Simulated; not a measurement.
Computed results, one entry a study.

### Lattice dynamics of YZn (Pm-3m)

Symmetry: Pm-3m, No. 221, cubic system. Conventional cell: a = 3.521 Å, b = 3.521 Å, c = 3.521 Å, α = 90.00°, β = 90.00°, γ = 90.00°. Nearest to Y lie 8 Zn at 3.05 Å. Nearest to Zn lie 8 Y at 3.05 Å. Farther neighbours are not listed.

```xyz
2
Lattice="3.5208 0.0000 0.0000 0.0000 3.5208 0.0000 0.0000 0.0000 3.5208" Properties=species:S:1:pos:R:3 pbc="T T T"
Y     0.0000    0.0000    0.0000
Zn    1.7604    1.7604    1.7604
```

* method: DFT PBEsol, scalar-relativistic, plane waves, PAW; PAW set soft_1
* program: unnamed code
* settings of one run: cutoff 420 eV, 12×12×12 k-mesh, 4×4×4 q-mesh, Methfessel-Paxton occupations, smearing width 0.2 eV, PAW set soft 1
* cost: 4 runs, 4 min in all on 4 threads of Arm Neoverse V2, shared host (the runs of this entry)
* notes: With no gap, or one that is small against the smearing, the frequencies hang on the k mesh and the smearing, most of all near Kohn anomalies. The phonon runs are without spin polarisation, although the cell has an odd electron count. The PAW files were made for PBE and serve the other functionals too. These are harmonic frequencies at zero temperature: anharmonic shifts, linewidths and thermal expansion are left out.
* space group after relaxation (within 0.01 Å): Pm-3m
* volume per atom: 21.8 Å³
* electronic character: no gap on this mesh
* highest optical mode at the zone centre (no LO-TO term): 148 cm⁻¹
* lowest optical zone-centre mode: 148 cm⁻¹
* lowest mode on the q mesh (acoustic modes at Γ apart): 37.4 cm⁻¹
* highest frequency on the path or at a solved wavevector: 173 cm⁻¹
* zero-point energy per atom: 20.9 meV
* heat capacity at 300 K: 24.3 J/(mol atoms K)
* vibrational entropy at 300 K: 42.3 J/(mol atoms K)
* Debye temperature (second moment): 219 K
* imaginary modes on the 4×4×4 q mesh: none

The structure is a minimum as far as tested: no mode is imaginary at the 10 irreducible wavevectors of the 4×4×4 mesh, and the softest away from the acoustic zeros lies at 37 cm⁻¹. The optical modes at Γ form one degenerate level at 148 cm⁻¹.

[Logs are printed without paths, hosts, clocks, repeated set-up lines and the standing remarks that a program may print on its own settings, such as how far it seeks lower states.]

[Hosts, paths, dates, database ids (printed as entryN), source tags and the programs' standing remarks are cut or masked in the printed files.]
